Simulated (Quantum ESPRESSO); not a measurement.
## Osmium: vibrational entropy S against temperature, fitted and tested on a withheld row

System: Osmium, 2 Os in the cell, space group P6_3/mmc. Cell as run: a = 2.752, b = 2.752, c = 4.347 Å, angles 90.0, 90.0, 120.0°, 2 atoms. From the study “Osmium (P6_3/mmc): phonons by linear response”.

Method: DFT PBE, scalar-relativistic, plane waves, GBRV ultrasoft pseudopotentials (Quantum ESPRESSO 7.5). Settings shared by all rows: cutoff 40 Ry, 15×15×8 k-mesh, Marzari-Vanderbilt occupations, smearing width 0.02 Ry, 3×3×2 q-mesh, acoustic sum rule “crystal”, DOS mesh 19×19×10. These are harmonic frequencies at zero temperature: anharmonic shifts and linewidths and thermal expansion are left out. Spin-orbit coupling is left out, which can matter for the heavy elements here. The q mesh stands for a supercell only 8.3 Å across, so branches between the solved wavevectors are rough.

Harmonic thermodynamic functions per atom, summed over the density of states scaled to three modes an atom; melting is ignored.

Results; the value marked ? is withheld:

```csv
temperature (K),vibrational entropy S (J/mol-atom/K)
0,0.00
50,1.92
100,9.52
200,23.10
300,32.43
400,39.32
500,44.76
600,49.23
700,?
800,56.34
900,59.25
1000,61.87
```

Choose a law, fit it, and give the withheld vibrational entropy S (temperature = 700 K).

**Law.** At high temperature the harmonic entropy is S = 3R [ln(T/θ₀) + 1] + b/T², with kθ₀ the geometric mean of ħω, so S − 3R ln T is a straight line in 1/T² (3R = 24.943 J/(mol K), T in K). Only rows from 300 K up are used. In symbols, S − 3R ln T = c0 + c1 (10⁴/T²), with vibrational entropy S in J/mol-atom/K.

**Fit.** Least squares on 7 rows: the means are 0.0399084 for 10⁴/T² and -110.258 for S − 3R ln T; the sums about the means are Sxx = 0.00797109 and Sxy = 0.0466819. So c1 = Sxy/Sxx = 5.8564 and c0 = -110.258 − c1 × 0.0399084 = -110.492.

```csv
temperature (K),10⁴/T²,S − 3R ln T,computed,fit,computed − fit
300,0.11111,-109.8417,32.43,32.430,0.000
400,0.0625,-110.1275,39.32,39.322,-0.002
500,0.04,-110.2535,44.76,44.756,0.004
600,0.027778,-110.3312,49.23,49.232,-0.002
800,0.015625,-110.3969,56.34,56.336,0.004
900,0.012346,-110.4249,59.25,59.255,-0.005
1000,0.01,-110.4329,61.87,61.869,0.001
```

The intercept is 3R (1 − ln θ₀), so θ₀ = exp(1 − c0/3R) = 228 K, or 159 cm⁻¹.

**Prediction.** At temperature = 700 K, 10⁴/T² = 0.020408, the fit gives S − 3R ln T = -110.3725, so the law predicts 53.034 J/mol-atom/K. The computed value is 53.03 J/mol-atom/K, within one unit of its last digit of the prediction. The row lies between fitted rows, so this is an interpolation.

Measured cost of this study's runs, whether or not they are used above (PBE, Os, 2 atoms, k-mesh 15×15×8, cutoff 40 Ry, q-mesh 3×3×2), on shared hosts:

| program | run | hardware | wall time |
| --- | --- | --- | --- |
| Quantum ESPRESSO's ph.x | phonons by linear response | 4 MPI ranks of Arm Neoverse V1 | 88 min |
| Quantum ESPRESSO's matdyn.x | phonon density of states, Eliashberg function | 1 thread of Arm Neoverse V1 | 37 s |

Each time is that of one step. Some steps read the files of earlier runs, which need not all be listed here.

[Host names and launcher messages were left out of these logs when they were recorded.]

[Logs are printed without paths, hosts, clocks, repeated set-up lines and the standing remarks that a program may print on its own settings, such as how far it seeks lower states.]

[Hosts, paths, dates, database ids (printed as entryN), source tags and the programs' standing remarks are cut or masked in the printed files.]
